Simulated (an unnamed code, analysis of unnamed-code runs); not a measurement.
# Preparing SrClF (P4/nmm) as a host crystal, part 2 of 3

Aim: the runs on the perfect crystal SrClF (P4/nmm) that a defect calculation needs first.

unnamed code; plane-wave PAW DFT, LDA; single point of the host's primitive cell on a dense mesh (the session's first sound run).

So far: Set-up; Primitive cell on a dense mesh; Self-consistent run.

## Step 4: Defect free supercell relaxed from its symmetric sites

This cell, the one that will hold the defects, is built from the relaxed host. Its coarser k-points can move the atoms a little, so it is relaxed from the symmetric sites, as the reference for the test of stability.

This step: plane-wave PAW DFT, LDA; relaxation of the defect-free supercell from its symmetric sites (unnamed code).

Contents of pristine.symmetric/input.yaml:

```yaml
crystal:
  lattice:
    - [12.0543866765, 0.0, 0.0]
    - [0.0, 12.0543866765, 0.0]
    - [0.0, 0.0, 13.5964275676]
  atoms:
    - { symbol: Sr, position: [0.0, 0.1666666667, 0.3990293767] }
    - { symbol: Sr, position: [0.1666666667, 0.0, 0.1009706233] }
    - { symbol: Cl, position: [0.1666666667, 0.0, 0.321947629] }
    - { symbol: Cl, position: [0.0, 0.1666666667, 0.178052371] }
    - { symbol: F, position: [0.1666666667, 0.1666666667, 0.0] }
    - { symbol: F, position: [0.0, 0.0, 0.0] }
    - { symbol: Sr, position: [0.0, 0.1666666667, 0.8990293767] }
    - { symbol: Sr, position: [0.1666666667, 0.0, 0.6009706233] }
    - { symbol: Cl, position: [0.1666666667, 0.0, 0.821947629] }
    - { symbol: Cl, position: [0.0, 0.1666666667, 0.678052371] }
    - { symbol: F, position: [0.1666666667, 0.1666666667, 0.5] }
    - { symbol: F, position: [0.0, 0.0, 0.5] }
    - { symbol: Sr, position: [0.0, 0.5, 0.3990293767] }
    - { symbol: Sr, position: [0.1666666667, 0.3333333333, 0.1009706233] }
    - { symbol: Cl, position: [0.1666666667, 0.3333333333, 0.321947629] }
    - { symbol: Cl, position: [0.0, 0.5, 0.178052371] }
    - { symbol: F, position: [0.1666666667, 0.5, 0.0] }
    - { symbol: F, position: [0.0, 0.3333333333, 0.0] }
    - { symbol: Sr, position: [0.0, 0.5, 0.8990293767] }
    - { symbol: Sr, position: [0.1666666667, 0.3333333333, 0.6009706233] }
    - { symbol: Cl, position: [0.1666666667, 0.3333333333, 0.821947629] }
    - { symbol: Cl, position: [0.0, 0.5, 0.678052371] }
    - { symbol: F, position: [0.1666666667, 0.5, 0.5] }
    - { symbol: F, position: [0.0, 0.3333333333, 0.5] }
    - { symbol: Sr, position: [0.0, 0.8333333333, 0.3990293767] }
    - { symbol: Sr, position: [0.1666666667, 0.6666666667, 0.1009706233] }
    - { symbol: Cl, position: [0.1666666667, 0.6666666667, 0.321947629] }
    - { symbol: Cl, position: [0.0, 0.8333333333, 0.178052371] }
    - { symbol: F, position: [0.1666666667, 0.8333333333, 0.0] }
    - { symbol: F, position: [0.0, 0.6666666667, 0.0] }
[... 72 atom lines left out ...]
    - { symbol: Sr, position: [0.6666666667, 0.8333333333, 0.8990293767] }
    - { symbol: Sr, position: [0.8333333333, 0.6666666667, 0.6009706233] }
    - { symbol: Cl, position: [0.8333333333, 0.6666666667, 0.821947629] }
    - { symbol: Cl, position: [0.6666666667, 0.8333333333, 0.678052371] }
    - { symbol: F, position: [0.8333333333, 0.8333333333, 0.5] }
    - { symbol: F, position: [0.6666666667, 0.6666666667, 0.5] }
basis:
  ecutwfc: 420
  xc_grid: 2
hamiltonian:
  xc: lda
kpoints:
  mp_grid: { grid: [1, 1, 1] }
scf:
  occupations: { method: fermi_dirac, width: 0.01 }
  max_iter: 80
output:
  forces: true
relax:
  f_tol: 0.01
  max_steps: 60
  escape_saddle: false
checkpoint:
  write: "../pristine.symmetric.run"
  compress: false
  write_wavefunctions: false
  write_every: 100000
```

The run is started by

```sh
dft run input.yaml --threads 4 --pin off --max-ram 15073MiB --backend cpu --events-out ev --progress --plain --runs-dir out
```

Numbers of over 12 decimals in the logs are rounded to 6 here.

The program printed:

```text
[... repeated set-up lines and file paths are left out, and long positions are rounded to six places ...]
[...]
Crystal: 108 atoms, lattice volume = 1975.673 Å³
Basis set: ecut = 420 eV, 38661 PW (Γ), exchange–correlation on 162×162×192 points (8 copies of the dense FFT grid, shifted against one another)
Bands: 540, of which v1, the nominal top of the filled ones, is band 432 counted from 1 (431 counted from 0)
Symmetry: 288 space group operations
[...]
k-points: 1
[...]
SCF iter   1: F=—  HF=-190419.394502 eV  |F-HF|=—  |Δ(HF+E_count)|=         —  Δρ=1.35e-2  dr2=2.71e0  ethr=1.77e-3  ⟨swp⟩=8.0  Hψ=2861  notcnv=0  defer=45
[...]
SCF iter   7: F=-190418.635545 eV  HF=-190418.635545 eV  |F-HF|=2.18e-8  |Δ(HF+E_count)|=   6.02e-7  Δρ=2.77e-6  dr2=1.25e-7  ethr=2.89e-10  ⟨swp⟩=4.0  Hψ=1624  notcnv=0
SCF 1 converged in 7 iterations: F = -190418.635545 eV  dr2 = 1.25e-7
[...]
relax step   1: F+E_penalty+E_count = -190418.63554527 eV  Δ(F+E_penalty+E_count) = +0.000e0 eV  max|allowed force component| = 1.786e-3 eV/Å  Δτ_max = 0.0000 Å  (7 SCF iters, dr2 threshold 2.50e-6 eV, accepted)
[...]
iter 1 solved again at ethr=1.50e-11 eV; its pass at ethr=3.10e-3 eV (dr2=1.30e-7 eV) is discarded
[...]
SCF iter   2: F=-190418.635545 eV  HF=-190418.635545 eV  |F-HF|=3.49e-10  |Δ(HF+E_count)|=   6.87e-9  Δρ=1.33e-6  dr2=4.09e-8  ethr=1.16e-11  ⟨swp⟩=2.0  Hψ=1744  notcnv=0
SCF 2 converged in 2 iterations: F = -190418.635545 eV  dr2 = 4.09e-8
relax step   2: F+E_penalty+E_count = -190418.63554528 eV  Δ(F+E_penalty+E_count) = -1.467e-8 eV  max|allowed force component| = 1.786e-3 eV/Å  Δτ_max = 0.0000 Å  (2 SCF iters, accepted)
SCF converged after 2 iterations
Free energy (F): -190418.635545 eV
[...]
Internal energy: -190418.635545 eV  (E = F + TS)
E sigma→0 (E₀):  -190418.635545 eV
Fermi energy:    7.908861 eV
[...]
--- Forces (eV/Å), atoms counted from 1 ---
  atom   1  Sr    -0.00000000     0.00000000    -0.00171785
  atom   2  Sr    -0.00000000     0.00000000     0.00171785
  atom   3  Cl     0.00000000     0.00000000    -0.00178590
  atom   4  Cl    -0.00000000    -0.00000000     0.00178590
  atom   5  F      0.00000000    -0.00000000     0.00000000
  atom   6  F      0.00000000    -0.00000000     0.00000000
  atom   7  Sr    -0.00000000     0.00000000    -0.00171785
  atom   8  Sr    -0.00000000     0.00000000     0.00171785
  atom   9  Cl     0.00000000     0.00000000    -0.00178590
  atom  10  Cl    -0.00000000    -0.00000000     0.00178590
  atom  11  F      0.00000000    -0.00000000     0.00000000
  atom  12  F      0.00000000     0.00000000    -0.00000000
  atom  13  Sr    -0.00000000     0.00000000    -0.00171785
  atom  14  Sr    -0.00000000     0.00000000     0.00171785
  atom  15  Cl     0.00000000     0.00000000    -0.00178590
  atom  16  Cl    -0.00000000    -0.00000000     0.00178590
  atom  17  F      0.00000000    -0.00000000     0.00000000
  atom  18  F      0.00000000    -0.00000000     0.00000000
  atom  19  Sr    -0.00000000     0.00000000    -0.00171785
  atom  20  Sr    -0.00000000     0.00000000     0.00171785
  atom  21  Cl     0.00000000     0.00000000    -0.00178590
  atom  22  Cl    -0.00000000    -0.00000000     0.00178590
  atom  23  F      0.00000000    -0.00000000    -0.00000000
  atom  24  F      0.00000000    -0.00000000    -0.00000000
  atom  25  Sr    -0.00000000     0.00000000    -0.00171785
  atom  26  Sr    -0.00000000     0.00000000     0.00171785
  atom  27  Cl     0.00000000     0.00000000    -0.00178590
  atom  28  Cl    -0.00000000     0.00000000     0.00178590
  atom  29  F      0.00000000    -0.00000000     0.00000000
  atom  30  F      0.00000000    -0.00000000    -0.00000000
  atom  31  Sr    -0.00000000     0.00000000    -0.00171785
  atom  32  Sr    -0.00000000     0.00000000     0.00171785
  atom  33  Cl     0.00000000     0.00000000    -0.00178590
  atom  34  Cl    -0.00000000    -0.00000000     0.00178590
  atom  35  F      0.00000000    -0.00000000     0.00000000
  atom  36  F      0.00000000    -0.00000000    -0.00000000
  atom  37  Sr    -0.00000000     0.00000000    -0.00171785
  atom  38  Sr    -0.00000000     0.00000000     0.00171785
  atom  39  Cl    -0.00000000     0.00000000    -0.00178590
  atom  40  Cl    -0.00000000    -0.00000000     0.00178590
[...]
atom  97  Sr    -0.00000000     0.00000000    -0.00171785
  atom  98  Sr    -0.00000000     0.00000000     0.00171785
  atom  99  Cl     0.00000000     0.00000000    -0.00178590
  atom 100  Cl    -0.00000000     0.00000000     0.00178590
  atom 101  F      0.00000000    -0.00000000     0.00000000
  atom 102  F      0.00000000    -0.00000000    -0.00000000
  atom 103  Sr    -0.00000000     0.00000000    -0.00171785
  atom 104  Sr    -0.00000000     0.00000000     0.00171785
  atom 105  Cl     0.00000000    -0.00000000    -0.00178590
  atom 106  Cl    -0.00000000    -0.00000000     0.00178590
  atom 107  F      0.00000000     0.00000000     0.00000000
  atom 108  F      0.00000000     0.00000000    -0.00000000
  max |Σ_I F_I| component: 3.47e-18 eV/Å
--- Relaxed structure (2 steps of the walk, 2 accepted, 0 SCFs on fresh bases) ---
  F+E_penalty+E_count = -190418.63554528 eV   max|allowed force component| = 1.786e-3 eV/Å
  atoms:
    - { symbol: Sr, position: [0.0, 0.166667, 0.3990293767] }
    - { symbol: Sr, position: [0.166667, 0.0, 0.1009706233] }
    - { symbol: Cl, position: [0.166667, 0.0, 0.321947629] }
    - { symbol: Cl, position: [0.0, 0.166667, 0.178052371] }
    - { symbol: F, position: [0.166667, 0.166667, 0.0] }
    - { symbol: F, position: [0.0, 0.0, 0.0] }
    - { symbol: Sr, position: [0.0, 0.166667, 0.8990293767] }
    - { symbol: Sr, position: [0.166667, 0.0, 0.600971] }
    - { symbol: Cl, position: [0.166667, 0.0, 0.821947629] }
    - { symbol: Cl, position: [0.0, 0.166667, 0.678052] }
    - { symbol: F, position: [0.166667, 0.166667, 0.5] }
    - { symbol: F, position: [0.0, 0.0, 0.5] }
    - { symbol: Sr, position: [0.0, 0.500000, 0.3990293767] }
    - { symbol: Sr, position: [0.166667, 0.333333, 0.1009706233] }
    - { symbol: Cl, position: [0.166667, 0.333333, 0.321947629] }
    - { symbol: Cl, position: [0.0, 0.500000, 0.178052371] }
    - { symbol: F, position: [0.166667, 0.500000, 0.0] }
    - { symbol: F, position: [0.0, 0.333333, 0.0] }
    - { symbol: Sr, position: [0.0, 0.500000, 0.8990293767] }
    - { symbol: Sr, position: [0.166667, 0.333333, 0.600971] }
    - { symbol: Cl, position: [0.166667, 0.333333, 0.821947629] }
    - { symbol: Cl, position: [0.0, 0.500000, 0.678052] }
    - { symbol: F, position: [0.166667, 0.500000, 0.5] }
    - { symbol: F, position: [0.0, 0.333333, 0.5] }
    - { symbol: Sr, position: [0.0, 0.833333, 0.3990293767] }
    - { symbol: Sr, position: [0.166667, 0.666667, 0.1009706233] }
    - { symbol: Cl, position: [0.166667, 0.666667, 0.321947629] }
    - { symbol: Cl, position: [0.0, 0.833333, 0.178052371] }
    - { symbol: F, position: [0.166667, 0.833333, 0.0] }
    - { symbol: F, position: [0.0, 0.666667, 0.0] }
    - { symbol: Sr, position: [0.0, 0.833333, 0.8990293767] }
    - { symbol: Sr, position: [0.166667, 0.666667, 0.600971] }
    - { symbol: Cl, position: [0.166667, 0.666667, 0.821947629] }
    - { symbol: Cl, position: [0.0, 0.833333, 0.678052] }
    - { symbol: F, position: [0.166667, 0.833333, 0.5] }
    - { symbol: F, position: [0.0, 0.666667, 0.5] }
    - { symbol: Sr, position: [0.333333, 0.166667, 0.3990293767] }
    - { symbol: Sr, position: [0.500000, 0.0, 0.1009706233] }
    - { symbol: Cl, position: [0.500000, 0.0, 0.321947629] }
    - { symbol: Cl, position: [0.333333, 0.166667, 0.178052371] }
    - { symbol: F, position: [0.500000, 0.166667, 0.0] }
    - { symbol: F, position: [0.333333, 0.0, 0.0] }
    - { symbol: Sr, position: [0.333333, 0.166667, 0.8990293767] }
    - { symbol: Sr, position: [0.500000, 0.0, 0.600971] }
    - { symbol: Cl, position: [0.500000, 0.0, 0.821947629] }
    - { symbol: Cl, position: [0.333333, 0.166667, 0.678052] }
    - { symbol: F, position: [0.500000, 0.166667, 0.5] }
    - { symbol: F, position: [0.333333, 0.0, 0.5] }
    - { symbol: Sr, position: [0.333333, 0.500000, 0.3990293767] }
    - { symbol: Sr, position: [0.500000, 0.333333, 0.1009706233] }
    - { symbol: Cl, position: [0.500000, 0.333333, 0.321947629] }
    - { symbol: Cl, position: [0.333333, 0.500000, 0.178052371] }
    - { symbol: F, position: [0.500000, 0.500000, 0.0] }
    - { symbol: F, position: [0.333333, 0.333333, 0.0] }
    - { symbol: Sr, position: [0.333333, 0.500000, 0.8990293767] }
    - { symbol: Sr, position: [0.500000, 0.333333, 0.600971] }
    - { symbol: Cl, position: [0.500000, 0.333333, 0.821947629] }
    - { symbol: Cl, position: [0.333333, 0.500000, 0.678052] }
    - { symbol: F, position: [0.500000, 0.500000, 0.5] }
    - { symbol: F, position: [0.333333, 0.333333, 0.5] }
    - { symbol: Sr, position: [0.333333, 0.833333, 0.3990293767] }
    - { symbol: Sr, position: [0.500000, 0.666667, 0.1009706233] }
    - { symbol: Cl, position: [0.500000, 0.666667, 0.321947629] }
    - { symbol: Cl, position: [0.333333, 0.833333, 0.178052371] }
    - { symbol: F, position: [0.500000, 0.833333, 0.0] }
    - { symbol: F, position: [0.333333, 0.666667, 0.0] }
    - { symbol: Sr, position: [0.333333, 0.833333, 0.8990293767] }
    - { symbol: Sr, position: [0.500000, 0.666667, 0.600971] }
    - { symbol: Cl, position: [0.500000, 0.666667, 0.821947629] }
    - { symbol: Cl, position: [0.333333, 0.833333, 0.678052] }
    - { symbol: F, position: [0.500000, 0.833333, 0.5] }
    - { symbol: F, position: [0.333333, 0.666667, 0.5] }
    - { symbol: Sr, position: [0.666667, 0.166667, 0.3990293767] }
    - { symbol: Sr, position: [0.833333, 0.0, 0.1009706233] }
    - { symbol: Cl, position: [0.833333, 0.0, 0.321947629] }
    - { symbol: Cl, position: [0.666667, 0.166667, 0.178052371] }
    - { symbol: F, position: [0.833333, 0.166667, 0.0] }
    - { symbol: F, position: [0.666667, 0.0, 0.0] }
    - { symbol: Sr, position: [0.666667, 0.166667, 0.8990293767] }
    - { symbol: Sr, position: [0.833333, 0.0, 0.600971] }
    - { symbol: Cl, position: [0.833333, 0.0, 0.821947629] }
    - { symbol: Cl, position: [0.666667, 0.166667, 0.678052] }
    - { symbol: F, position: [0.833333, 0.166667, 0.5] }
    - { symbol: F, position: [0.666667, 0.0, 0.5] }
    - { symbol: Sr, position: [0.666667, 0.500000, 0.3990293767] }
    - { symbol: Sr, position: [0.833333, 0.333333, 0.1009706233] }
    - { symbol: Cl, position: [0.833333, 0.333333, 0.321947629] }
    - { symbol: Cl, position: [0.666667, 0.500000, 0.178052371] }
    - { symbol: F, position: [0.833333, 0.500000, 0.0] }
    - { symbol: F, position: [0.666667, 0.333333, 0.0] }
    - { symbol: Sr, position: [0.666667, 0.500000, 0.8990293767] }
    - { symbol: Sr, position: [0.833333, 0.333333, 0.600971] }
    - { symbol: Cl, position: [0.833333, 0.333333, 0.821947629] }
    - { symbol: Cl, position: [0.666667, 0.500000, 0.678052] }
    - { symbol: F, position: [0.833333, 0.500000, 0.5] }
    - { symbol: F, position: [0.666667, 0.333333, 0.5] }
    - { symbol: Sr, position: [0.666667, 0.833333, 0.3990293767] }
    - { symbol: Sr, position: [0.833333, 0.666667, 0.1009706233] }
    - { symbol: Cl, position: [0.833333, 0.666667, 0.321947629] }
    - { symbol: Cl, position: [0.666667, 0.833333, 0.178052371] }
    - { symbol: F, position: [0.833333, 0.833333, 0.0] }
    - { symbol: F, position: [0.666667, 0.666667, 0.0] }
    - { symbol: Sr, position: [0.666667, 0.833333, 0.8990293767] }
    - { symbol: Sr, position: [0.833333, 0.666667, 0.600971] }
    - { symbol: Cl, position: [0.833333, 0.666667, 0.821947629] }
    - { symbol: Cl, position: [0.666667, 0.833333, 0.678052] }
    - { symbol: F, position: [0.833333, 0.833333, 0.5] }
    - { symbol: F, position: [0.666667, 0.666667, 0.5] }
```

Wall time 37 s (4 threads of Arm Neoverse V1, shared host); peak memory 2.6 GiB; 2.4 min of CPU time.

Hardly anything moved in the relaxation; the energy changed by under 0.2 meV an atom.

(Continued in part 3 of 3.)

[Logs are printed without paths, hosts, clocks, repeated set-up lines and the standing remarks that a program may print on its own settings, such as how far it seeks lower states.]

[Hosts, paths, dates, database ids (printed as entryN), source tags and the programs' standing remarks are cut or masked in the printed files.]

[Runs of the host that timed out are not shown.]

[For some hosts the program warned that the k-mesh of the response run may be too coarse for force constants and the static dielectric constant; such warnings are not always shown.]
